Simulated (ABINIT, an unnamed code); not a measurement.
## W (Tungsten): vibrational entropy S against temperature, fitted and tested on a withheld row

System: W (Tungsten), 1 W in the cell, space group Im-3m. Cell as run: a = 2.758, b = 2.758, c = 2.758 Å, angles 109.5, 109.5, 109.5°, 1 atoms.

Method: DFT PBE, scalar-relativistic, plane waves, PseudoDojo norm-conserving pseudopotentials (ABINIT 10.8.3). Settings shared by all rows: cutoff 31 Ha, 12×12×12 k-mesh, nonlocal form Legendre, Gaussian occupations, smearing width 0.01 Ha, 4×4×4 q-mesh, DOS mesh 20×20×20. These meshes don't fix the electron-phonon coupling of W (Tungsten): λ on the q mesh runs from 0.24 to 0.38 with the way of summing, weak coupling throughout. λ is 0.26 by tetrahedra on the dense mesh and 0.29 by the unnamed code's sums without a broadening; neither is converged in the meshes. These are harmonic frequencies at zero temperature: anharmonic shifts and linewidths and thermal expansion are left out. Spin-orbit coupling is left out, which can matter for the heavy elements here. The cutoff lies under the value recommended for these files.

Harmonic thermodynamic functions per atom, summed over the density of states scaled to three modes an atom; melting is ignored.

Results; the value marked ? is withheld:

| temperature (K) | vibrational entropy S (J/mol-atom/K) |
| --- | --- |
| 0 | 0.00 |
| 50 | 2.23 |
| 100 | 10.24 |
| 200 | 24.06 |
| 300 | 33.44 |
| 400 | 40.36 |
| 500 | 45.80 |
| 600 | ? |
| 700 | 54.08 |
| 800 | 57.39 |
| 900 | 60.31 |
| 1000 | 62.92 |

Q: What vibrational entropy S should the row at temperature = 600 K hold? Fit a suitable law to the other rows.

**Law.** At high temperature the harmonic entropy is S = 3R [ln(T/θ₀) + 1] + b/T², with kθ₀ the geometric mean of ħω, so S − 3R ln T is a straight line in 1/T² (3R = 24.943 J/(mol K), T in K). Only rows from 300 K up are used. In symbols, S − 3R ln T = c0 + c1 (10⁴/T²), with vibrational entropy S in J/mol-atom/K.

**Fit.** Least squares on 7 rows: the means are 0.0388556 for 10⁴/T² and -109.222 for S − 3R ln T; the sums about the means are Sxx = 0.00819644 and Sxy = 0.0446456. So c1 = Sxy/Sxx = 5.4469 and c0 = -109.222 − c1 × 0.0388556 = -109.434.

| temperature (K) | 10⁴/T² | S − 3R ln T | computed | fit | computed − fit |
| --- | --- | --- | --- | --- | --- |
| 300 | 0.11111 | -108.8317 | 33.44 | 33.443 | -0.003 |
| 400 | 0.0625 | -109.0875 | 40.36 | 40.354 | 0.006 |
| 500 | 0.04 | -109.2135 | 45.80 | 45.797 | 0.003 |
| 700 | 0.020408 | -109.3262 | 54.08 | 54.083 | -0.003 |
| 800 | 0.015625 | -109.3469 | 57.39 | 57.388 | 0.002 |
| 900 | 0.012346 | -109.3649 | 60.31 | 60.308 | 0.002 |
| 1000 | 0.01 | -109.3829 | 62.92 | 62.923 | -0.003 |

The intercept is 3R (1 − ln θ₀), so θ₀ = exp(1 − c0/3R) = 219 K, or 152 cm⁻¹.

**Prediction.** At temperature = 600 K, 10⁴/T² = 0.027778, the fit gives S − 3R ln T = -109.2827, so the law predicts 50.278 J/mol-atom/K. The computed value is 50.28 J/mol-atom/K, within one unit of its last digit of the prediction. The row lies between fitted rows, so this is an interpolation.

Measured cost of this study's runs, whether or not they are used above (ABINIT, PBE, W, 1 atom, k-mesh 12×12×12, cutoff 31 Ha), on shared hosts:

| run | q-mesh | hardware | wall time |
| --- | --- | --- | --- |
| single point | – | 4 MPI ranks of Intel Xeon Platinum 8375C at 2.90GHz (Ice Lake) | 8.8 s |
| phonons by linear response | 4×4×4 | 4 MPI ranks of Intel Xeon Platinum 8375C at 2.90GHz (Ice Lake) | 23 min |
| phonon density of states | 4×4×4 | 1 thread of Intel Xeon Platinum 8375C at 2.90GHz (Ice Lake) | 0.81 s |

Each time is that of one step. Some steps read the files of earlier runs, which need not all be listed here.

[Hosts, paths, dates, database ids (printed as entryN), source tags and the programs' standing remarks are cut or masked in the printed files.]
